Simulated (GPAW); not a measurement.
## How the form of the self-energy moves the gap of ZnGeP2 (I-42d)

How much does the gap of ZnGeP2 (I-42d) depend on the approximation to the self-energy?

Calculated with GPAW 26.7.0; PBE and many-body steps on it, plane waves.

The database entry behind the starting cell differs from later determinations by our own check (c about 0.5 % long), so it need not match the best structure at ambient conditions.

### 1. The structure

The structure is tetragonal, space group I-42d (No. 122). Conventional cell: a = 5.460 Å, b = 5.460 Å, c = 10.760 Å, α = 90.00°, β = 90.00°, γ = 90.00°. Nearest to Zn lie 4 P at 2.40 Å. Ge has 4 P at 2.31 Å nearest. Nearest to P lie 2 Ge at 2.31 Å and 2 Zn at 2.40 Å. Farther neighbours are not listed.

As a file:

```xyz
8
Lattice="-2.7300 2.7300 5.3800 2.7300 -2.7300 5.3800 2.7300 2.7300 -5.3800" Properties=species:S:1:pos:R:3 pbc="T T T"
Zn    0.0000    0.0000    0.0000
Zn    0.0000    2.7300    2.6900
Ge    0.0000    0.0000    5.3800
Ge    2.7300    0.0000    2.6900
P     1.4414    1.3650    1.3450
P     1.3650    4.0186   -1.3450
P     1.2886    1.3650    6.7250
P     1.3650   -1.2886    4.0350
```

The cell and positions come from the Crystallography Open Database and are kept as given unless a step says otherwise.

### 2. Empty states on the mesh, 4×4×4 mesh, 138 bands

This step: GPAW 26.7.0; DFT, PBE, plane waves, PAW.

The sums over transitions need many empty states on a uniform mesh; this step solves for them.

run.py reads:

```python
import json
import numpy as np
from gpaw.mpi import world
from gpaw import GPAW

calc = GPAW('gs.gpw').fixed_density(kpts={'size': (4, 4, 4), 'gamma': True},
    nbands=161,
    convergence={'bands': 138},
    txt='nscf.txt')
calc.write('full.gpw', mode='all')
res = {}
kpts = calc.get_ibz_k_points()
res['kpts'] = kpts
res['eigenvalues'] = [calc.get_eigenvalues(kpt=k) for k in range(len(kpts))]
res['n_electrons'] = calc.get_number_of_electrons()

if world.rank == 0:
    with open('result.json', 'w') as f:
        json.dump(res, f, default=lambda x: x.tolist())
```

The run is started by

```console
> mpirun -n 4 gpaw python run.py
```

Numbers of over 12 decimals in the logs are rounded to 6 here.

The program printed:

```text
Diagonalizing LCAO Hamiltonian
Converting LCAO to pw mode
convergence criteria:
- Maximum integral of absolute [eigenst]ate change: 4e-08 eV^2 / valence electron
maximum number of iterations: 100

SCF iterations
|iter     |     time |      energy | eigst |  dens |
|iter:   1|  |             | +4.37 |       |
|iter:   2|  |             | +3.22 |       |
|iter:   3|  |             | +2.30 |       |
[...]
|iter:  17|  |             | -7.05 |       |
|iter:  18|  |             | -7.13 |       |
|iter:  19|  |             | -7.81c|       |
SCF steps: 19
  __  _  _
 | _ |_)|_||  |
 |__||  | ||/\| - 26.7.0

Input parameters:
  mode=PW(ecut=600.0),
  convergence={'bands': 138},
  gpts=array([40, 40, 40]),
  kpts=MonkhorstPack(size=(4, 4, 4), gamma=True),
  maxiter=100,
  nbands=161,
  occupations=Occupations(name='fermi-dirac', width=0.001, fixmagmom=False),
  parallel={},
  xc=XC(name='PBE')
# Writing to full.gpw (mode='all')
  [... matrices ...]

timing:  # [seconds]
  Total: 0.086  # ━━━━━━━━━━━━━━━━━━━━━━━━━━━━━━━━━━━━━━━━━━━━━━━━━━━━━━━━━━━
```

Run time: 3.2 min. Hardware: 4 MPI ranks of Arm Neoverse V1, shared host; peak memory 1.5 GiB; 13 min of CPU time.

Numbers from this step:

```
gap                                                           : 1.402 eV
k of the valence top                                          : 0, 0, 0
k of the conduction bottom                                    : 0.5, 0.5, 0
least direct gap                                              : 1.508 eV
k points computed                                             : 14
lowest point of the top converged band, above the valence top : 36.44 eV
```

On this mesh the gap is 1.402 eV.

### 3. G0W0, Godby-Needs plasmon pole

Now the one-shot GW correction: screening in the RPA, then the self-energy of the levels asked for.

This step: G0W0 with a vertex from the rALDA kernel on PBE, plane waves, PAW.

run.py reads:

```python
import json
import numpy as np
from gpaw.mpi import world
from gpaw.response.g0w0 import G0W0

gw = G0W0('full.gpw',
    filename='gw',
    kpts=[0, 11],
    bands=(24, 28),
    ecut=50,
    nbands=128,
    integrate_gamma='WS',
    ppa=True,
    xc='rALDA',
    fxc_mode=None,
    fxc_modes=['GWP', 'GWS', 'GWG'],
    do_GW_too=True)
gw.calculate()
res = {mode: {k: v for k, v in r.items() if k != 'sigma_eskwn'}
       for mode, r in gw.all_results.items()}

if world.rank == 0:
    with open('result.json', 'w') as f:
        json.dump(res, f, default=lambda x: x.tolist())
```

The run is started by

```console
> mpirun -n 4 gpaw python run.py
```

The program printed:

```text
Using integrator: PointIntegrator
FrequencyGridDescriptor(from 0.000+0.000j to 0.000+27.211j eV, 2 points)
Nonperiodic BCs:  [False False False]
Using integrator: PointIntegrator
FrequencyGridDescriptor(from 0.000+0.000j to 0.000+27.211j eV, 2 points)
Nonperiodic BCs:  [False False False]
  ___  _ _ _
 |   || | | |
 | | || | | |
 |__ ||_____|
 |___|

BZ k-points: Symmetries present (total): 4

  [... matrices ...]
64 k-points: 4 x 4 x 4 Monkhorst-Pack grid + [1/8,1/8,1/8]
14 k-points in the irreducible part of the Brillouin zone
       k-points in crystal coordinates                weights
   0:     0.00000000    0.00000000    0.00000000          1/64
   1:     0.25000000   -0.25000000    0.00000000          4/64
   2:     0.25000000   -0.25000000    0.25000000          4/64
   3:     0.25000000    0.00000000    0.00000000          8/64
   4:     0.25000000    0.25000000   -0.25000000          2/64
   5:     0.25000000    0.25000000    0.25000000          2/64
   6:     0.50000000    0.00000000    0.25000000          8/64
   7:     0.50000000    0.00000000    0.50000000          4/64
   8:     0.50000000    0.25000000    0.00000000          8/64
   9:     0.50000000    0.25000000    0.25000000          8/64
          ...
  13:     0.50000000    0.50000000    0.50000000          1/64

Distributing spins, k-points and bands (1 x 2 x 4) over 4 processes
Number of blocks: 1

Quasi particle states:
k-points (IBZ indices): [0, 11]
Band range: (24, 28)
  [... matrices ...]
Computational parameters:
Plane wave cut-off: 50 eV
Number of bands: 128
Coulomb cutoff: None
Broadening: 0.1 eV

fxc modes: GW, GWG, GWP, GWS
Kernel: rALDA
Using Godby-Needs plasmon-pole approximation:
  Fitting energy: i*E0, E0 = 1.000 Hartree
Summing all q:

Calculating screened Coulomb potential
No Coulomb truncation
FrequencyGridDescriptor(from 0.000+0.000j to 0.000+27.211j eV, 2 points)
Removing empty qpoint cache files...

Calculating chi0 body with:
    Ground state adapter containing:
    Number of spins: 1
    Number of kpoints: 64
    Number of irreducible kpoints: 14
    Number of completely occupied states: 26
    Number of partially occupied states: 26
    Occupied states memory: 25.390625 M / cpu

    Linear response parametrization:
    q_c: [0.0, 0.0, 0.0]
    Number of frequency points: 2
    Planewave cutoff: 50.0
    Number of bands: 128
    Number of planewaves: 123
    Broadening (eta): 1e-06
    comm.size: 4
    kncomm.size: 4
    blockcomm.size: 1

    Memory estimate of potentially large arrays:
        chi0_wGG: 0.461700 M / cpu
Integrating chi0 body.

Symmetries of q_c:
    Direct symmetries (Uq -> q): 4
    Indirect symmetries (TUq -> q): 4
In total 8 allowed symmetries.

  [... matrices ...]
14 groups of equivalent kpoints. 78.125% reduction.

Integral kind: response function
Integrating chi0 head and wings.

Symmetries of q_c:
    Direct symmetries (Uq -> q): 4
    Indirect symmetries (TUq -> q): 4
In total 8 allowed symmetries.

  [... matrices ...]
14 groups of equivalent kpoints. 78.125% reduction.

Integral kind: response function wings
Calculating rALDA kernel at 50.0 eV cutoff
q point 0 complete
q point 1 complete
q point 2 complete
q point 3 complete
q point 4 complete
q point 5 complete
[...]
q point 11 complete
q point 12 complete
q point 13 complete

[... the further q-points ...]

Results:
f:      Occupation numbers
eps:     KS-eigenvalues [eV]
vxc:     KS vxc [eV]
exx:     Exact exchange [eV]
sigma:   Self-energies [eV]
dsigma:  Self-energy derivatives
Z:       Renormalization factors
qp:      QP-energies [eV]

k-point 0 (0): (0.000, 0.000, 0.000)                GWP
band       f     eps     vxc     exx   sigma  dsigma       Z      qp
                                                                  GWP
  24   1.000   5.136 -16.003 -17.754   1.675  -0.292   0.774   5.077
  25   1.000   5.193 -16.032 -17.816   1.685  -0.293   0.774   5.116
  26   0.000   6.701 -15.485 -11.218  -3.173  -0.279   0.782   7.556
  27   0.000   6.706 -11.209  -7.635  -3.377  -0.259   0.794   6.863
                                                                  GWS
  24   1.000   5.136 -16.003 -17.754   1.776  -0.256   0.796   5.156
  25   1.000   5.193 -16.032 -17.816   1.790  -0.257   0.796   5.197
[...]
GWG
[...]
GW
[...]
k-point 1 (11): (0.500, 0.500, 0.000)                GWP
band       f     eps     vxc     exx   sigma  dsigma       Z      qp
                                                                  GWP
[...]
GWS
[...]
GWG
[...]
GW
[...]
25   1.000   4.533 -15.266 -17.525   2.063  -0.285   0.778   4.381
  26   0.000   6.594 -14.017 -10.096  -3.036  -0.259   0.794   7.297
  27   0.000   6.594 -14.017 -10.096  -3.036  -0.259   0.794   7.297
```

Wall time 33 min (4 MPI ranks); peak memory 13 GiB; 2.2 h of CPU time.

Numbers from this step:

* gap with the vertex in the polarisability: 1.746 eV
* gap with the vertex in the self-energy: 2.020 eV
* gap with the vertex in both: 1.954 eV
* G0W0 gap on the points computed: 1.828 eV
* least direct G0W0 gap on the computed points: 1.828 eV
* Z at the valence top: 0.7829
* Z at the conduction bottom: 0.8030
* starting gap on the mesh: 1.402 eV
* k of the valence top: 0, 0, 0
* k of the conduction bottom: 0, 0, 0

The gap on the mesh goes from 1.40 eV to 1.83 eV, a correction of +0.43 eV.

### 4. G0W0 with rALDA vertex

Edit run.py of step 3 so:

```diff
@@ -9,4 +9,4 @@
     bands=(24, 28),
-    ecut=50,
-    nbands=128,
+    ecut=30,
+    nbands=59,
     integrate_gamma='WS',
@@ -14,5 +14,3 @@
     xc='rALDA',
-    fxc_mode=None,
-    fxc_modes=['GWP', 'GWS', 'GWG'],
-    do_GW_too=True)
+    fxc_mode='GWG')
 gw.calculate()
```

The run is started by

```console
> mpirun -n 4 gpaw python run.py
```

The program printed:

```text
Using integrator: PointIntegrator
FrequencyGridDescriptor(from 0.000+0.000j to 0.000+27.211j eV, 2 points)
Nonperiodic BCs:  [False False False]
Using integrator: PointIntegrator
FrequencyGridDescriptor(from 0.000+0.000j to 0.000+27.211j eV, 2 points)
Nonperiodic BCs:  [False False False]
  ___  _ _ _
 |   || | | |
 | | || | | |
 |__ ||_____|
 |___|

BZ k-points: Symmetries present (total): 4

  [... matrices ...]
64 k-points: 4 x 4 x 4 Monkhorst-Pack grid + [1/8,1/8,1/8]
14 k-points in the irreducible part of the Brillouin zone
       k-points in crystal coordinates                weights
   0:     0.00000000    0.00000000    0.00000000          1/64
   1:     0.25000000   -0.25000000    0.00000000          4/64
   2:     0.25000000   -0.25000000    0.25000000          4/64
[...]
9:     0.50000000    0.25000000    0.25000000          8/64
          ...
  13:     0.50000000    0.50000000    0.50000000          1/64

Distributing spins, k-points and bands (1 x 2 x 4) over 4 processes
Number of blocks: 1

Quasi particle states:
k-points (IBZ indices): [0, 11]
Band range: (24, 28)
  [... matrices ...]
Computational parameters:
Plane wave cut-off: 30 eV
Number of bands: 59
Coulomb cutoff: None
Broadening: 0.1 eV

fxc modes: GWG
Kernel: rALDA
Using Godby-Needs plasmon-pole approximation:
  Fitting energy: i*E0, E0 = 1.000 Hartree
Summing all q:

Calculating screened Coulomb potential
No Coulomb truncation
FrequencyGridDescriptor(from 0.000+0.000j to 0.000+27.211j eV, 2 points)
Removing empty qpoint cache files...

Calculating chi0 body with:
    Ground state adapter containing:
    Number of spins: 1
    Number of kpoints: 64
    Number of irreducible kpoints: 14
    Number of completely occupied states: 26
    Number of partially occupied states: 26
    Occupied states memory: 25.390625 M / cpu

    Linear response parametrization:
    q_c: [0.0, 0.0, 0.0]
    Number of frequency points: 2
    Planewave cutoff: 30.0
    Number of bands: 59
    Number of planewaves: 61
    Broadening (eta): 1e-06
    comm.size: 4
    kncomm.size: 4
    blockcomm.size: 1

    Memory estimate of potentially large arrays:
        chi0_wGG: 0.113556 M / cpu
Integrating chi0 body.

Symmetries of q_c:
    Direct symmetries (Uq -> q): 4
    Indirect symmetries (TUq -> q): 4
In total 8 allowed symmetries.

  [... matrices ...]
14 groups of equivalent kpoints. 78.125% reduction.

Integral kind: response function
Integrating chi0 head and wings.

Symmetries of q_c:
    Direct symmetries (Uq -> q): 4
    Indirect symmetries (TUq -> q): 4
In total 8 allowed symmetries.

  [... matrices ...]
14 groups of equivalent kpoints. 78.125% reduction.

Integral kind: response function wings
Calculating rALDA kernel at 30.0 eV cutoff
q point 0 complete
q point 1 complete
q point 2 complete
[...]
q point 12 complete
q point 13 complete

[... the further q-points ...]

Results:
f:      Occupation numbers
eps:     KS-eigenvalues [eV]
vxc:     KS vxc [eV]
exx:     Exact exchange [eV]
sigma:   Self-energies [eV]
dsigma:  Self-energy derivatives
Z:       Renormalization factors
qp:      QP-energies [eV]

k-point 0 (0): (0.000, 0.000, 0.000)                GWG
band       f     eps     vxc     exx   sigma  dsigma       Z      qp
                                                                  GWG
  24   1.000   5.136 -16.003 -17.754   2.252  -0.254   0.798   5.536
  25   1.000   5.193 -16.032 -17.816   2.251  -0.254   0.798   5.566
  26   0.000   6.701 -15.485 -11.218  -2.441  -0.238   0.808   8.176
[...]
k-point 1 (11): (0.500, 0.500, 0.000)                GWG
band       f     eps     vxc     exx   sigma  dsigma       Z      qp
                                                                  GWG
[...]
26   0.000   6.594 -14.017 -10.096  -2.404  -0.234   0.810   7.824
  27   0.000   6.594 -14.017 -10.096  -2.404  -0.234   0.810   7.824
```

The job ended after 5.3 min (4 MPI ranks; peak memory 6.6 GiB).

This step gave:

```
quasiparticle gap on the points computed              : 1.916 eV
least direct quasiparticle gap on the computed points : 1.916 eV
Z at the valence top                                  : 0.7975
Z at the conduction bottom                            : 0.8188
starting gap on the mesh                              : 1.402 eV
k of the valence top                                  : 0, 0, 0
k of the conduction bottom                            : 0, 0, 0
```

Against G0W0 in GPAW (4×4×4 mesh, 128 bands, screening to 50 eV, Godby-Needs plasmon pole), the gap moves by +0.088 eV.

### 5. The runs together

Times are wall times on 4 MPI ranks of Arm Neoverse V1, shared host, good to a factor of about two.

```csv
run,mesh,bands,screening cutoff (eV),DFT gap (eV),gap on the mesh (eV),direct (eV),time
"G0W0, Godby-Needs plasmon pole",4×4×4,128,50,1.402,1.828,1.828,33 min
G0W0 with rALDA vertex,4×4×4,59,30,1.402,1.916,1.916,5.3 min
```

### 6. Results

| Quantity | Value |
| --- | --- |
| G0W0, Godby-Needs plasmon pole | 1.828 eV |
| G0W0 with rALDA vertex | 1.916 eV |
| known limits | not at the basis limit; no spin-orbit coupling |

G0W0 with rALDA vertex: +0.088 eV against G0W0, Godby-Needs plasmon pole, at other bands or cutoff, so not like for like. With the rALDA kernel as a vertex the gap is 1.75 eV (in the polarisability), 2.02 eV (in the self-energy) and 1.95 eV (in both), against 1.83 eV without. Bands and cutoff are finite, so the gap is not at the basis limit. The miss can reach some tenths of an eV and take either sign; the mesh is an error of its own. These stock PAW sets were not made for GW; the filled d or f shell of Ge lies in the frozen core, which bears on start and correction. In the G0W0 runs levels were corrected at 2 k points alone, so a gap called «on the mesh» is the least over those, and an edge elsewhere would be missed. Mesh or cutoff lie under what a gap needs, so these runs test behaviour and cost; their gaps are not to be quoted. The many-body steps are scalar-relativistic: spin-orbit coupling is not in them.

[Paths, hosts, dates, memory and timing lines, banners, echoed tables and standing remarks are left out of the program output.]

[Logs are printed without paths, hosts, clocks, repeated set-up lines and the standing remarks that a program may print on its own settings, such as how far it seeks lower states.]

[Runs of the session that timed out or met a known fault of the program may be left out.]

[Hosts, paths, dates, database ids (printed as entryN), source tags and the programs' standing remarks are cut or masked in the printed files.]
